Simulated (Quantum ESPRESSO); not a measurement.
# E(M) of CsEuCl3, part 2 of 2

Aim: the energy of CsEuCl3 as a function of the total spin moment of its primitive cell.

Quantum ESPRESSO 7.5; PBE with U = 6 eV on Eu f (atomic projectors); plane waves with SSSP 1.3 efficiency PBE potentials, no spin-orbit coupling.

So far. Step 5 (Moment fixed at 3.15 μB): After 60 cycles the residual stands at 0.0029.

## Step 6: A faulty input

As a test, an input with a fault in it is run.

pw.in reads:

```
&CONTROL
  calculation = 'scf'
  prefix = 'pwscf'
  outdir = './tmp'
  pseudo_dir = './pseudo'
  disk_io = 'nowf'
/
&SYSTEM
  ibrav = 0
  nat = 5
  ntyp = 3
  ecutwfc = 38
  ecutrho = 300
  nbnd = 36
  occupations = 'smearing'
  smearing = 'fd'
  degauss = 0.00367493
  starting_magnetization(1) = 0
  starting_magnetization(2) = 0.4118
  starting_magnetization(3) = 0
/
&ELECTRONS
  conv_thr = 1d-08
  electron_maxstep = 60
  mixing_beta = 0.3
/
ATOMIC_SPECIES
Cs    132.9055 Cs_pbe_v1.uspp.F.UPF
Eu    151.9640 Eu.paw.z_17.atompaw.wentzcovitch.v1.2.upf
Cl     35.4500 cl_pbe_v1.4.uspp.F.UPF
CELL_PARAMETERS angstrom
   5.5880000000    0.0000000000    0.0000000000
   0.0000000000    5.5880000000    0.0000000000
   0.0000000000    0.0000000000    5.6190000000
ATOMIC_POSITIONS crystal
Cs      0.0000000000    0.0000000000    0.0000000000
Eu      0.5000000000    0.5000000000    0.5120000000
Cl      0.5000000000    0.5000000000    0.9740000000
Cl      0.0000000000    0.5000000000    0.5000000000
Cl      0.5000000000    0.0000000000    0.5000000000
K_POINTS automatic
4 4 4 0 0 0
HUBBARD {atomic}
U Eu-4f 6.0000
```

Command:

```console
$ OMP_NUM_THREADS=1 mpirun -n 2 pw.x -nk 2 -in pw.in > pw.out
```

The log of the run:

```text
[banner, memory and clock lines left out]
Program PWSCF v.7.5 starts

     file Eu.paw.z_17.atompaw.wentzcovitch.v1.2.upf: wavefunction(s)  6S 0P 5D 0D 4F 0F renormalized
     Message from routine setup:
     using ibrav=0 with symmetry is DISCOURAGED, use correct ibrav instead

     bravais-lattice index     =            0
     lattice parameter (alat)  =      10.5598  a.u.
     unit-cell volume          =    1184.0456 (a.u.)^3
     number of atoms/cell      =            5
     number of atomic types    =            3
     number of electrons       =        47.00
     number of Kohn-Sham states=           36
     kinetic-energy cutoff     =      38.0000  Ry
     charge density cutoff     =     300.0000  Ry
     scf convergence threshold =      1.0E-08
     mixing beta               =       0.3000
     number of iterations used =            8  plain     mixing
     Exchange-correlation=  SLA  PW   PBX  PBC
                           (   1   4   3   4   0   0   0)
     Hubbard projectors: atomic
     Hubbard parameters of DFT+U (Dudarev formulation) in eV:
     U(Eu-4f) =  6.0000

     Internal variables: lda_plus_u =T, lda_plus_u_kind = 0

     Internal variables: orbital_resolved =F, hub_pot_fix =F, apply_U = F

     [... lines left out ...]
     PseudoPot. # 1 for Cs read from file:
     Cs_pbe_v1.uspp.F.UPF
     Pseudo is Ultrasoft + core correction, Zval =  9.0

     PseudoPot. # 2 for Eu read from file:
     Eu.paw.z_17.atompaw.wentzcovitch.v1.2.upf
     Pseudo is Projector augmented-wave + core cor, Zval = 17.0

     PseudoPot. # 3 for Cl read from file:
     cl_pbe_v1.4.uspp.F.UPF
     Pseudo is Ultrasoft + core correction, Zval =  7.0

     atomic species   valence    mass     pseudopotential
     Cs                9.00   132.90550     Cs( 1.00)
     Eu               17.00   151.96400     Eu( 1.00)
     Cl                7.00    35.45000     Cl( 1.00)

      8 Sym. Ops. (no inversion) found

   Cartesian axes

     site n.     atom                  positions (alat units)
         1        Cs     tau(   1) = (   0.0000000   0.0000000   0.0000000  )
         2        Eu     tau(   2) = (   0.5000000   0.5000000   0.5148404  )
         3        Cl     tau(   3) = (   0.5000000   0.5000000   0.9794034  )
         4        Cl     tau(   4) = (   0.0000000   0.5000000   0.5027738  )
         5        Cl     tau(   5) = (   0.5000000   0.0000000   0.5027738  )

     number of k points=    18  Fermi-Dirac smearing, width (Ry)=  0.0037

     Dense  grid:   103871 G-vectors     FFT dimensions: (  60,  60,  60)

     Smooth grid:    37497 G-vectors     FFT dimensions: (  45,  45,  45)

     Initial potential from superposition of free atoms

     starting charge      46.9559, renormalised to      47.0000

     negative rho (up, down):  4.358E-02 0.000E+00

     STARTING HUBBARD OCCUPATIONS:

     =================== HUBBARD OCCUPATIONS ===================
     ------------------------ ATOM    2 ------------------------
     Tr[ns(  2)] =   6.00000
     [... lines left out ...]
     Number of occupied Hubbard levels =    6.0000

     Atomic wfc used for Hubbard projectors are NOT orthogonalized

     Starting wfcs are   57 randomized atomic wfcs
     Checking if some PAW data can be deallocated...

     Self-consistent Calculation

     iteration #  1     ecut=    38.00 Ry     beta= 0.30
     Davidson diagonalization with overlap
     ethr =  1.00E-02,  avg # of iterations =  3.3

     =================== HUBBARD OCCUPATIONS ===================
     ------------------------ ATOM    2 ------------------------
     Tr[ns(  2)] =   7.25504
     [... lines left out ...]
     Number of occupied Hubbard levels =    7.2550

     negative rho (up, down):  4.412E-02 0.000E+00

     total energy              =    -804.82856708 Ry
     estimated scf accuracy    <       0.53209894 Ry

     [... further iterations left out ...]

     iteration # 17     ecut=    38.00 Ry     beta= 0.30
     Davidson diagonalization with overlap
     ethr =  4.08E-11,  avg # of iterations =  5.2

     negative rho (up, down):  4.263E-02 0.000E+00

     End of self-consistent calculation

     =================== HUBBARD OCCUPATIONS ===================
     ------------------------ ATOM    2 ------------------------
     Tr[ns(  2)] =   6.98409
     [... lines left out ...]
     Number of occupied Hubbard levels =    6.9841
     [... lines left out ...]
     the Fermi energy is     6.9561 ev

!    total energy              =    -805.44762055 Ry
     estimated scf accuracy    <          3.5E-09 Ry
     smearing contrib. (-TS)   =      -0.00776527 Ry
     internal energy E=F+TS    =    -805.43985528 Ry

     The total energy is F=E-TS. E is the sum of the following terms:
     one-electron contribution =    -173.89345261 Ry
     hartree contribution      =     109.56362418 Ry
     xc contribution           =     -79.15998835 Ry
     ewald contribution        =    -204.75957110 Ry
     Hubbard energy            =       0.18316785 Ry
     one-center paw contrib.   =    -457.37363526 Ry

     convergence has been achieved in  17 iterations
```

Wall time 85 s (2 MPI ranks of Arm Neoverse V2, shared host); peak memory 1.1 GiB.

The run converged, but its input is faulty, so its numbers are not to be trusted.

The fault in the input: starting_magnetization without nspin.

## Step 7: E(M)

The runs not shown differ in the target, the start and the number of states alone. The point at 7.00 μB is the free run, entered with slope zero.

Energy over the lowest against total spin moment:

```
total spin moment (μB a cell)  energy over the lowest (meV a cell)
                         4.72                                 5545
                         6.30                                 1365
                         7.00                                    0
                         7.88                                 2550
                         9.45                                 7686
```

The dE/dM by total spin moment:

```
total spin moment (μB a cell)  dE/dM (meV/μB)
                         4.72           -2915
                         6.30           -2320
                         7.00               0
                         7.88            3133
                         9.45            3389
```

Table of largest site moment by total spin moment:

```
total spin moment (μB a cell)  largest site moment (μB)
                         4.72                      5.82
                         6.30                      6.47
                         7.00                      6.76
                         7.88                      6.82
                         9.45                      6.92
```

## Step 8: Results

```yaml
moment_of_the_free_run: 7.00 μB a cell
```

In words: The points show one minimum alone. The free run has a whole-number moment, and the slope goes from -2320 to 3133 meV/μB between its neighbours: a kink, as where a spin channel has a gap, so no stiffness is given. No converged point was had at 0, 1.575 and 3.15 μB. The cell holds one seeded atom, so opposed orders, which may lie lower, cannot form in it. The 4f shell is half filled, so the spin-only picture is fair. The cutoff lies under the 50 Ry that these files are usually run at.

[Logs and program files are shortened in this print: banners, set-up blocks, solver, clock and traceback lines can be left out without a mark of their own.]

[Logs are printed without paths, hosts, clocks, repeated set-up lines and the standing remarks that a program may print on its own settings, such as how far it seeks lower states.]

[Hosts, paths, dates, database ids (printed as entryN), source tags and the programs' standing remarks are cut or masked in the printed files.]

[Where a cell is said to come from a database of computed structures, the database is the Materials Project.]
